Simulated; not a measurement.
# Work function of Fe(111): what the settings cost and change

How thick a slab and how much vacuum does the work function of Fe(111) need?

Program: an electronic-structure code. Level of theory: plane-wave DFT, PBE, built-in PAW. Results are calculated unless marked as measured.

Experimental background.

“Anisotropic work function of elemental crystals” (2019, arxiv:1902.07811) quotes from earlier work for Fe (clean (111) face, a compiled value): work function (clean (111) face, a compiled value) 4.81 eV.

**1. The structure**

The cell holds 1 atom: 1 Fe. Cell: a = 4.059 Å, b = 4.059 Å, c = 18.000 Å, α = 90.0°, β = 90.0°, γ = 60.0°. Vacuum lies along c.

**2. Slab, setting 1 layer**

A work function rests on the faint tail of the density, so the SCF threshold is tight. The slab grows from one layer, at fixed mesh and 18 Å of vacuum; then the vacuum is varied on one slab.

input.yaml

```yaml
crystal:
  lattice:
    - [4.058792924, 0.0, 0.0]
    - [2.029396462, 3.5150177809, 0.0]
    - [0.0, 0.0, 18.0]
  atoms:
    - { symbol: Fe, position: [0.6666666667, 0.6666666667, 0.5], spin: 2.5 }
magnetization:
  spin_polarized: true
kpoints:
  mp_grid: { grid: [12, 12, 1] }
hamiltonian:
  xc: pbe
scf:
  occupations: { method: fermi_dirac, width: 0.1 }
  convergence: { dr2_threshold: 1.0e-09 }
efield:
  axis: 3
  dipole_correction: true
  ramp_position: 0.97
  ramp_width: 0.06
output:
  write_potential: true
  write_density: true
  volumetric_format: npy
  elf: true
```

On the command line:

```bash
$ dft run input.yaml --threads 4 --pin off --max-ram 6144MiB --backend cpu --events-out ev --progress --plain --runs-dir out
```

Numbers of over 12 decimals in the logs are rounded to 6 here.

Output:

```text
Engine: dft, aarch64-unknown-linux-gnu
Pseudopotentials: kind: paw
Pseudopotential: Fe, paw, valence charge 16, recommended cutoff 420 eV (normal), Fe.paw
Functional definition: PBE
  parameter kappa = 0.804
  parameter beta = 0.066725
  exchange = pbe_x(kappa = kappa, mu = beta*pi^2/3)
  correlation = pbe_c(beta = beta)
Crystal: 1 atoms, lattice volume = 256.801 Å³
Basis set: ecut = 420 eV, 5017 PW (Γ)
Bands: 14, of which v1, the nominal top of the filled ones, is band 8 counted from 1 (7 counted from 0)
Symmetry: 12 space group operations
k-points: 19 of 144
Non-local potential: Fe, projectors of the file, l = 0: 3, l = 1: 2, l = 2: 3, l = 3: 1
PAW form: soft (Blöchl's): semilocal exchange-correlation on the pseudo side does not see the compensation charge
PAW one-centre angular grid: Fe, 590 points (default); XC on 64 Gauss nodes
Initial density: superposition of atomic densities (neutral atoms: chi_scale 0, normalization atom)
Starting moments: Σ|m| = 2.5 μB on 1 of 1 site
Initial wavefunctions: pseudopotential atomic-orbital guess
Functional: x = pbe(κ = 0.804, μ = 0.219515), c = pbe(β = 0.066725)
SCF iter   1: F=—  HF=-4475.955474 eV  |F-HF|=—  |Δ(HF+E_count)|=         —  Δρ=3.83e-2 (↑3.83e-2 ↓2.05e-2)  dr2=7.88e-1  dr2_m=2.01e0  M=3.725 μB ∫|m|=3.733 μB  β_m=0.61  ethr=3.10e-3  p=0.000 e·Å  D=2.09e-15 V/Å  ΔV_dip=-0.00 eV  dr2_dipole=1.37e-11  V_vac-E_F(+/−)=4.81/4.81 eV  ⟨swp⟩=5.8  Hψ=3178  notcnv=0
Mixer restart at iter 1: flushing history
efield: sawtooth ramp at fractional position 0.9700 (set: `efield.ramp_position`, or a place that a band, a saddle search or an elastic batch's reference lends), width 0.0600; the density the first Hamiltonian is built on has a dipole p = 0.000 e·Å; the dipole correction subtracts the counter field D = 2.09e-15 V/Å, which shifts the + side's vacuum level by -0.00 eV against the − side's; the planar-averaged density in the ramp window peaks in size at 7.7e-6 e/Å³
preconditioner: auto → LDOS  [metal: Δε(μ)=0.008 eV  Ē_g=5.237 eV  σ=0.100 eV  W_gap=0.02  n_scr=8 (ndim 8)  ℏωp=6.6 eV  f_vac=0.748  D(μ)=8.95/eV (n_scr^D=80)]
spin=Collinear: LDOS preconditioning applied to the charge; magnetization (m = ρ↑ − ρ↓) channel mixes plain (no charge-response kernel on spin).
SCF iter   2: F=—  HF=-4476.013628 eV  |F-HF|=—  |Δ(HF+E_count)|=   5.82e-2  Δρ=1.62e-2 (↑1.62e-2 ↓1.04e-2)  dr2=1.39e-1  dr2_m=4.10e-1  M=3.881 μB ∫|m|=3.893 μB  β_m=0.46  ethr=3.10e-3  p=-0.000 e·Å  D=-2.82e-6 V/Å  ΔV_dip=0.00 eV  dr2_dipole=6.31e-11  V_vac-E_F(+/−)=4.59/4.59 eV  ⟨swp⟩=2.7  Hψ=1201  notcnv=0
density mixer auto → msr1: a metal under ldos (density of states about μ 3.41 of a free-electron gas's, 8 screened modes)
SCF iter   3: F=—  HF=-4476.028075 eV  |F-HF|=—  |Δ(HF+E_count)|=   1.44e-2  Δρ=3.93e-3 (↑2.58e-3 ↓3.93e-3)  dr2=1.43e-2  dr2_m=2.21e-2  M=3.942 μB ∫|m|=3.960 μB  β_m=0.65  ethr=8.67e-4  p=-0.000 e·Å  D=-3.84e-6 V/Å  ΔV_dip=0.00 eV  dr2_dipole=1.00e-10  V_vac-E_F(+/−)=4.32/4.32 eV  ⟨swp⟩=2.9  Hψ=974  notcnv=0
SCF iter   4: F=—  HF=-4476.332139 eV  |F-HF|=—  |Δ(HF+E_count)|=         —  Δρ=1.29e-2 (↑2.03e-3 ↓1.29e-2)  dr2=8.17e-2  dr2_m=1.01e-1  M=3.925 μB ∫|m|=3.943 μB  β_m=1.00  ethr=8.91e-5  p=-0.000 e·Å  D=-1.81e-5 V/Å  ΔV_dip=0.00 eV  dr2_dipole=2.79e-9  V_vac-E_F(+/−)=4.19/4.19 eV  ⟨swp⟩=2.2  Hψ=1176  notcnv=0  κ⁻¹=3.5e-3(r=2)
SCF iter   5: F=—  HF=-4476.240210 eV  |F-HF|=—  |Δ(HF+E_count)|=   9.19e-2  Δρ=2.27e-3 (↑1.38e-3 ↓2.27e-3)  dr2=1.55e-3  dr2_m=7.51e-3  M=3.857 μB ∫|m|=3.873 μB  β_m=0.65  ethr=3.13e-4  p=-0.000 e·Å  D=-5.55e-7 V/Å  ΔV_dip=0.00 eV  dr2_dipole=1.55e-10  V_vac-E_F(+/−)=4.19/4.19 eV  ⟨swp⟩=2.5  Hψ=1090  notcnv=0
SCF iter   6: F=—  HF=-4476.244803 eV  |F-HF|=—  |Δ(HF+E_count)|=   4.59e-3  Δρ=1.27e-3 (↑7.32e-4 ↓1.27e-3)  dr2=1.25e-3  dr2_m=1.72e-3  M=3.849 μB ∫|m|=3.865 μB  β_m=0.82  ethr=9.68e-6  p=-0.000 e·Å  D=-2.62e-6 V/Å  ΔV_dip=0.00 eV  dr2_dipole=4.36e-11  V_vac-E_F(+/−)=4.20/4.20 eV  ⟨swp⟩=2.6  Hψ=1229  notcnv=0
SCF iter   7: F=—  HF=-4476.248956 eV  |F-HF|=—  |Δ(HF+E_count)|=   4.15e-3  Δρ=6.37e-4 (↑1.21e-4 ↓6.37e-4)  dr2=3.36e-4  dr2_m=2.96e-4  M=3.824 μB ∫|m|=3.839 μB  β_m=0.91  ethr=7.84e-6  p=0.000 e·Å  D=9.31e-7 V/Å  ΔV_dip=-0.00 eV  dr2_dipole=5.63e-11  V_vac-E_F(+/−)=4.22/4.22 eV  ⟨swp⟩=2.6  Hψ=967  notcnv=0
SCF iter   8: F=—  HF=-4476.249593 eV  |F-HF|=—  |Δ(HF+E_count)|=   6.38e-4  Δρ=1.96e-4 (↑6.35e-5 ↓1.96e-4)  dr2=3.23e-5  dr2_m=3.07e-5  M=3.815 μB ∫|m|=3.829 μB  β_m=0.90  ethr=2.10e-6  p=-0.000 e·Å  D=-9.11e-7 V/Å  ΔV_dip=0.00 eV  dr2_dipole=4.47e-11  V_vac-E_F(+/−)=4.23/4.23 eV  ⟨swp⟩=2.1  Hψ=1044  notcnv=0
SCF iter   9: F=—  HF=-4476.249641 eV  |F-HF|=—  |Δ(HF+E_count)|=   4.72e-5  Δρ=4.50e-5 (↑6.35e-6 ↓4.50e-5)  dr2=3.64e-6  dr2_m=1.16e-6  M=3.817 μB ∫|m|=3.832 μB  β_m=0.95  ethr=2.02e-7  p=0.000 e·Å  D=4.10e-7 V/Å  ΔV_dip=-0.00 eV  dr2_dipole=4.90e-12  V_vac-E_F(+/−)=4.23/4.23 eV  ⟨swp⟩=2.0  Hψ=948  notcnv=0
[...]
SCF 1 converged in 14 iterations: F = -4476.249642 eV  dr2 = 2.18e-11
  greatest PAW one-centre occupation: 1.005 electrons in one spin orbital (limit 2), on the Fe atom at site 0 (counted from 0), in its partial waves of l = 1
Symmetry: 4 space group operations
k-points: 43 of 144
Initial density: read from a saved state, or passed on in memory by an earlier SCF of this step, an earlier step, the calling program or the single point that the run made first
Starting moments: Σ|m| = 2.5 μB on 1 of 1 site; this step starts from the density that it was given
Initial wavefunctions: those read from a saved state, or passed on in memory by an earlier step or the calling program
[...]
efield: sawtooth ramp at fractional position 0.9700 (kept from the solve that this one continues, or follows in the run), width 0.0600; the density the first Hamiltonian is built on has a dipole p = -0.000 e·Å; the dipole correction subtracts the counter field D = -2.09e-7 V/Å, which shifts the + side's vacuum level by +0.00 eV against the − side's; the planar-averaged density in the ramp window peaks in size at 1.2e-5 e/Å³
preconditioner: auto → LDOS  [metal: Δε(μ)=0.024 eV  Ē_g=5.164 eV  σ=0.100 eV  W_gap=0.06  n_scr=8 (ndim 8)  ℏωp=6.6 eV  f_vac=0.752  D(μ)=4.11/eV (n_scr^D=8)]
spin=Collinear: LDOS preconditioning applied to the charge; magnetization (m = ρ↑ − ρ↓) channel mixes plain (no charge-response kernel on spin).
[...]
SCF 2 converged in 9 iterations: F = -4476.280818 eV  dr2 = 2.32e-10
[...]
efield: sawtooth ramp at fractional position 0.9700 (kept from the solve that this one continues, or follows in the run), width 0.0600; the density the first Hamiltonian is built on has a dipole p = -0.000 e·Å; the dipole correction subtracts the counter field D = -7.74e-7 V/Å, which shifts the + side's vacuum level by +0.00 eV against the − side's; the planar-averaged density in the ramp window peaks in size at 1.1e-5 e/Å³
preconditioner: auto → LDOS  [metal: Δε(μ)=0.015 eV  Ē_g=5.120 eV  σ=0.100 eV  W_gap=0.04  n_scr=8 (ndim 8)  ℏωp=6.6 eV  f_vac=0.751  D(μ)=3.69/eV (n_scr^D=8)]
spin=Collinear: LDOS preconditioning applied to the charge; magnetization (m = ρ↑ − ρ↓) channel mixes plain (no charge-response kernel on spin).
SCF iter   2: F=-4476.280818 eV  HF=-4476.280818 eV  |F-HF|=5.46e-12  |Δ(HF+E_count)|=  8.46e-11  Δρ=1.06e-7 (↑1.06e-7 ↓5.23e-8)  dr2=4.02e-11  dr2_m=5.46e-12  M=3.807 μB ∫|m|=3.819 μB  ethr=1.45e-12  p=-0.000 e·Å  D=-5.41e-7 V/Å  ΔV_dip=0.00 eV  dr2_dipole=2.24e-12  V_vac-E_F(+/−)=4.18/4.18 eV  ⟨swp⟩=2.6  Hψ=2796  notcnv=0
SCF 3 converged in 2 iterations: F = -4476.280818 eV  dr2 = 4.02e-11
Symmetry: 2 space group operations
k-points: 43 of 144 (time reversal used)
iter 1 solved again at ethr=1.00e-12 eV; its pass at ethr=6.25e-6 eV (dr2=3.92e-11 eV) is discarded
SCF iter   1: F=—  HF=-4476.280818 eV  |F-HF|=—  |Δ(HF+E_count)|=         —  Δρ=1.05e-7 (↑1.05e-7 ↓5.18e-8)  dr2=3.89e-11  dr2_m=5.49e-12  M=3.807 μB ∫|m|=3.819 μB  ethr=1.00e-12  p=-0.000 e·Å  D=-5.41e-7 V/Å  ΔV_dip=0.00 eV  dr2_dipole=2.23e-12  V_vac-E_F(+/−)=4.18/4.18 eV  ⟨swp⟩=1.0  Hψ=7906  notcnv=0
efield: sawtooth ramp at fractional position 0.9700 (kept from the solve that this one continues, or follows in the run), width 0.0600; the density the first Hamiltonian is built on has a dipole p = -0.000 e·Å; the dipole correction subtracts the counter field D = -5.41e-7 V/Å, which shifts the + side's vacuum level by +0.00 eV against the − side's; the planar-averaged density in the ramp window peaks in size at 1.1e-5 e/Å³
spin=Collinear: LDOS preconditioning applied to the charge; magnetization (m = ρ↑ − ρ↓) channel mixes plain (no charge-response kernel on spin).
SCF iter   2: F=—  HF=-4476.312701 eV  |F-HF|=—  |Δ(HF+E_count)|=   3.19e-2  Δρ=9.98e-3 (↑2.31e-3 ↓9.98e-3)  dr2=2.44e-1  dr2_m=4.10e-2  M=3.921 μB ∫|m|=3.937 μB  ethr=6.25e-6  p=0.000 e·Å  D=1.21e-6 V/Å  ΔV_dip=-0.00 eV  dr2_dipole=1.84e-11  V_vac-E_F(+/−)=3.91/3.91 eV  ⟨swp⟩=1.0  Hψ=8188  notcnv=0
SCF iter   3: F=—  HF=-4476.280771 eV  |F-HF|=—  |Δ(HF+E_count)|=   3.19e-2  Δρ=1.97e-3 (↑3.02e-4 ↓1.97e-3)  dr2=8.03e-3  dr2_m=2.72e-3  M=3.826 μB ∫|m|=3.838 μB  ethr=6.25e-6  p=-0.000 e·Å  D=-2.13e-6 V/Å  ΔV_dip=0.00 eV  dr2_dipole=5.37e-11  V_vac-E_F(+/−)=4.11/4.11 eV  ⟨swp⟩=1.0  Hψ=3842  notcnv=0
SCF iter   4: F=—  HF=-4476.280375 eV  |F-HF|=—  |Δ(HF+E_count)|=   3.96e-4  Δρ=3.71e-4 (↑4.68e-5 ↓3.71e-4)  dr2=3.61e-4  dr2_m=7.05e-5  M=3.812 μB ∫|m|=3.825 μB  ethr=6.25e-6  p=-0.000 e·Å  D=-1.45e-5 V/Å  ΔV_dip=0.00 eV  dr2_dipole=2.29e-9  V_vac-E_F(+/−)=4.16/4.16 eV  ⟨swp⟩=1.0  Hψ=3260  notcnv=0
an SCF along what the orbitals of the run's state read of its open shells (or to have them read: on a GPU, or by another smearing), with 10 of the crystal's symmetry operations given up (43 k-points in place of 19), reached no lower state that the run goes on to. This is no proof of a minimum
iter 1 solved again at ethr=6.25e-12 eV; its pass at ethr=6.25e-6 eV (dr2=9.72e-9 eV) is discarded
SCF iter   1: F=—  HF=-4476.280818 eV  |F-HF|=—  |Δ(HF+E_count)|=         —  Δρ=1.03e-7 (↑1.03e-7 ↓5.14e-8)  dr2=3.74e-11  dr2_m=5.48e-12  M=3.807 μB ∫|m|=3.819 μB  ethr=6.25e-12  p=-0.000 e·Å  D=-5.41e-7 V/Å  ΔV_dip=0.00 eV  dr2_dipole=2.23e-12  V_vac-E_F(+/−)=4.18/4.18 eV  ⟨swp⟩=1.3  Hψ=14281  notcnv=0
efield: sawtooth ramp at fractional position 0.9700 (kept from the solve that this one continues, or follows in the run), width 0.0600; the density the first Hamiltonian is built on has a dipole p = -0.000 e·Å; the dipole correction subtracts the counter field D = -5.41e-7 V/Å, which shifts the + side's vacuum level by +0.00 eV against the − side's; the planar-averaged density in the ramp window peaks in size at 1.1e-5 e/Å³
spin=Collinear: LDOS preconditioning applied to the charge; magnetization (m = ρ↑ − ρ↓) channel mixes plain (no charge-response kernel on spin).
SCF iter   2: F=—  HF=-4476.277964 eV  |F-HF|=—  |Δ(HF+E_count)|=   2.85e-3  Δρ=8.96e-4 (↑3.94e-4 ↓8.96e-4)  dr2=6.72e-4  dr2_m=3.17e-4  M=3.809 μB ∫|m|=3.821 μB  ethr=6.25e-6  p=0.000 e·Å  D=1.22e-6 V/Å  ΔV_dip=-0.00 eV  dr2_dipole=1.66e-11  V_vac-E_F(+/−)=4.16/4.16 eV  ⟨swp⟩=1.0  Hψ=7592  notcnv=0
SCF iter   3: F=—  HF=-4476.280363 eV  |F-HF|=—  |Δ(HF+E_count)|=   2.40e-3  Δρ=1.47e-4 (↑3.35e-5 ↓1.47e-4)  dr2=1.59e-5  dr2_m=1.23e-5  M=3.807 μB ∫|m|=3.819 μB  ethr=6.25e-6  p=-0.000 e·Å  D=-4.58e-6 V/Å  ΔV_dip=0.00 eV  dr2_dipole=2.23e-10  V_vac-E_F(+/−)=4.17/4.17 eV  ⟨swp⟩=1.0  Hψ=3628  notcnv=0
an SCF along what the orbitals of the run's state read of its open shells (or to have them read: on a GPU, or by another smearing), with 10 of the crystal's symmetry operations given up (43 k-points in place of 19), reached no lower state that the run goes on to. This is no proof of a minimum
WARN: The output density's exchange-correlation potential varies sharply where the density is thin. Do not read a vacuum level from v_tot or v_xc, or from such a field of the output density. On a cell that repeats whose density bears no net charge and no dipole along the vacuum's axis use v_es (v_loc + v_h of the components); under efield.dipole_correction with no amplitude use v_es + v_field, which holds any externa [...]
SCF converged after 2 iterations
Magnetization: 3.8065 μB (9.9033 up, 6.0967 down)
Absolute magnetization: 3.8190 μB (∫|ρ↑−ρ↓|, with the PAW one-centre terms)
Spin contamination: 0.0168 ħ² per cell (⟨S²⟩ above its minimum at these occupations)
Per-site moments (μB) at R_I (Å): [(3.749574, 1.674252)]
Free energy (F): -4476.280818 eV
Harris-Foulkes:  -4476.280818 eV  (|F-HF|=5.46e-12)
Internal energy: -4476.165148 eV  (E = F + TS)
E sigma→0 (E₀):  -4476.222983 eV
Entropy (-TS):   -0.115670 eV (-115.670 meV/atom)
Fermi energy:    -2.992734 eV
Dipole field:    D = 0.000001 V/Å  (p = 0.000002 e·Å, saw-weighted, corrected)
Work function:   Φ+ = 4.1773 eV   Φ− = 4.1773 eV
Levels:          The Fermi level and band energies are counted from a zero that moves with the ramp; work functions are not
--- Per-component energies (eV) ---
  E_band       = -557.950469
  E_kinetic    = 338.921386
  E_local      = -7495.531422  (includes V_loc(G=0)·N_el)
  E_nonlocal   = 234.429225
  E_hartree    = 3410.002076
  E_xc         = -109.918096
  E_vxc        = -140.863741  (∫ρ·V_xc dr)
  E_paw        = -1375.916535  (= ΣΔE_a)
  E_vpaw       = -314.911337  (= ΣTr[D̂ρ^β])
  E_aug_tail   = 0.000841  (compensation charges beyond the density's cutoff)
  E_efield     = 0.000000  (sawtooth field / dipole correction)
  E_vefield    = 0.000000  (∫n·V_field dr)
  E_ewald      = 521.847377
  E_smearing   = -0.115670  (= −TS)
  E_closure    = 0.000000  (closes the sum)
  Σ components = -4476.280818   (vs F -4476.280818, Δ=0.00e0)
--- Band table (eV; the first three rows and the last of 86) ---
  k-point 0 ↑: bands = [... 4 lower, -6.1133, -6.0376, -6.0222, -5.8431, -5.4870, -5.2248, -1.4922, 0.8297, ... 2 higher]
  k-point 1 ↑: bands = [... 4 lower, -6.1031, -6.0392, -6.0309, -5.7719, -5.4883, -5.2110, -1.4035, 0.9128, ... 2 higher]
  k-point 2 ↑: bands = [... 4 lower, -6.0748, -6.0538, -6.0435, -5.6207, -5.4555, -5.1435, -1.1415, 1.1622, ... 2 higher]
  k-point 42 ↓: bands = [... 4 lower, -3.2304, -3.0914, -2.4511, -2.3168, -2.2568, -2.1130, 0.3440, 1.2517, ... 2 higher]
```

Wall time 2.8 min (4 threads of Arm Neoverse N1, shared host); peak memory 0.92 GiB; 7.6 min of CPU time.

The column dr2 measures how far the density is from self-consistency, as an energy; F and HF (Harris–Foulkes) agree once it is small.

Numbers from this step:

| Property | Result |
| --- | --- |
| energy at zero smearing | -4476.2230 eV |
| total moment | 3.807 μB |
| site moments | 3.750 μB |
| work function, upper face | 4.177 eV |

Running mean over 0.8285 Å of the planar mean; the ramp of the sawtooth is left out. Table of electron's electrostatic potential energy less the Fermi level by z:

z (Å), electron's electrostatic potential energy less the Fermi level (eV) and a bar from the least value:
```
      3.0       4.18 ##############################
      3.5       4.18 ##############################
      4.0       4.18 ##############################
      4.5       4.18 ##############################
      5.0       4.18 ##############################
      5.5       4.17 ##############################
      6.0       4.16 ##############################
      6.5       4.11 ##############################
      7.0       3.94 #############################
      7.5       3.44 ############################
      8.0       1.71 ######################
      8.5      -2.29 ########
      9.0      -4.81 
      9.5      -2.29 ########
     10.0       1.71 ######################
     10.5       3.44 ############################
     11.0       3.94 #############################
     11.5       4.11 ##############################
     12.0       4.16 ##############################
     12.5       4.17 ##############################
     13.0       4.18 ##############################
     13.5       4.18 ##############################
     14.0       4.18 ##############################
     14.5       4.18 ##############################
     15.0       4.18 ##############################
```

Site moment by atom:

```csv
atom,site moment (μB)
Fe1,3.75
```

Spin density in the ca plane at fractional y = 0.667, with atoms of Fe within 0.2 Å of it.

Ten even steps from '0' (0.0 e/Å³) to '9' (5.6 e/Å³), each cell a mean:
```
00000000000000000000000000000000000000000000
00000000000000000000011000000000000000000000
00000000000000000000059100000000000000000000
00000000000000000000046100000000000000000000
00000000000000000000000000000000000000000000
00000000000000000000000000000000000000000000
00000000000000000000000000000000000000000000
00000000000000000000000000000000000000000000
00000000000000000000000000000000000000000000
```
Columns run along c (18.0 Å), rows up along a (4.1 Å). Atoms in or near the plane, at fractional coordinates: Fe at (0.50, 0.67).

Electrostatic potential energy in the ca plane at fractional y = 0.667, with atoms of Fe within 0.2 Å of it. With pseudopotentials it is smooth inside the atoms' cores, unlike the true potential.

Ten even steps from '0' (-22 eV) to '9' (1 eV), each cell a mean:
```
99999999999999999998755689999999999999999999
99999999999999999997300168999999999999999999
99999999999999999996000038999999999999999999
99999999999999999997100048999999999999999999
99999999999999999998511379999999999999999999
99999999999999999999877889999999999999999999
99999999999999999999999999999999999999999999
99999999999999999999999999999999999999999999
99999999999999999999999999999999999999999999
```
Columns run along c (18.0 Å; values clipped at the 3rd and 97th percentile), rows up along a (4.1 Å). Atoms in or near the plane, at fractional coordinates: Fe at (0.50, 0.67).

ELF in the ca plane at fractional y = 0.667, with atoms of Fe within 0.2 Å of it. It is the smooth field of the valence electrons, not physical close to the nuclei.

Ten even steps from '0' (0.00) to '9' (0.82), each cell a mean:
```
00000000000000001232233222321000000000000000
00000000000000023543256323543100000000000000
00000000000000135654589645664200000000000000
00000000000000125653478534653100000000000000
00000000000000012432134223432000000000000000
00000000000000001122233322210000000000000000
00000000000000000012344431100000000000000000
00000000000000000012344321000000000000000000
00000000000000000112344332100000000000000000
```
Columns run along c (18.0 Å), rows up along a (4.1 Å). Atoms in or near the plane, at fractional coordinates: Fe at (0.50, 0.67).

The work function is 4.177 eV.

**3. Slab, 2 atoms**

System of this step: Fe(111). The cell holds 2 atoms: 2 Fe. Its edges and angles: a = 4.059 Å, b = 4.059 Å, c = 18.828 Å, α = 90.0°, β = 90.0°, γ = 60.0°. Vacuum lies along c.

input.yaml, the sections that differ from step 2:

```yaml
crystal:
  lattice:
    - [4.058792924, 0.0, 0.0]
    - [2.029396462, 3.5150177809, 0.0]
    - [0.0, 0.0, 18.8284976363]
  atoms:
    - { symbol: Fe, position: [0.6666666667, 0.6666666667, 0.4779988385], spin: 2.5 }
    - { symbol: Fe, position: [0.0, 0.0, 0.5220011615], spin: 2.5 }
output:
  write_potential: true
  write_density: true
  volumetric_format: npy
# magnetization, kpoints, hamiltonian, scf, efield: as in step 2
```

Output:

```text
[...]
Crystal: 2 atoms, lattice volume = 268.621 Å³
Basis set: ecut = 420 eV, 5283 PW (Γ)
Bands: 23, of which v1, the nominal top of the filled ones, is band 16 counted from 1 (15 counted from 0)
Symmetry: 6 space group operations
k-points: 19 of 144 (time reversal used)
[...]
k-point 1 ↑: bands = [... 12 lower, -4.5398, -4.3193, -4.1603, -3.4121, -3.3954, -3.2121, -3.1946, -1.6524, ... 3 higher]
  k-point 2 ↑: bands = [... 12 lower, -4.4620, -4.2488, -4.1193, -3.5492, -3.5021, -3.1703, -3.1041, -1.3467, ... 3 higher]
  k-point 18 ↓: bands = [... 12 lower, -1.9303, -1.7187, -1.6218, -0.6038, -0.6038, 0.0611, 0.0611, 0.1441, ... 3 higher]
[key lines of the parts left out:]
SCF converged after 15 iterations
Magnetization: 6.0963 μB (19.0482 up, 12.9518 down)
Free energy (F): -8955.866309 eV
Fermi energy:    -1.801837 eV
Dipole field:    D = -0.000002 V/Å  (p = -0.000003 e·Å, saw-weighted, corrected)
Work function:   Φ+ = 3.7998 eV   Φ− = 3.7997 eV
```

The job ended after 24 s (4 threads; peak memory 0.65 GiB; 63 s of CPU time).

The work function is 3.800 eV, -0.378 eV from the run “1 layer”, at 0.14 times its CPU time.

(Continued in part 2 of 3.)

[Logs are printed without paths, hosts, clocks, repeated set-up lines and the standing remarks that a program may print on its own settings, such as how far it seeks lower states.]

[Hosts, paths, dates, database ids (printed as entryN), source tags and the programs' standing remarks are cut or masked in the printed files.]

[Maps of the electrostatic potential energy from the program leave out the sawtooth potential of an applied field or a dipole correction, so their vacuum need not be flat; planar profiles and work functions include it.]
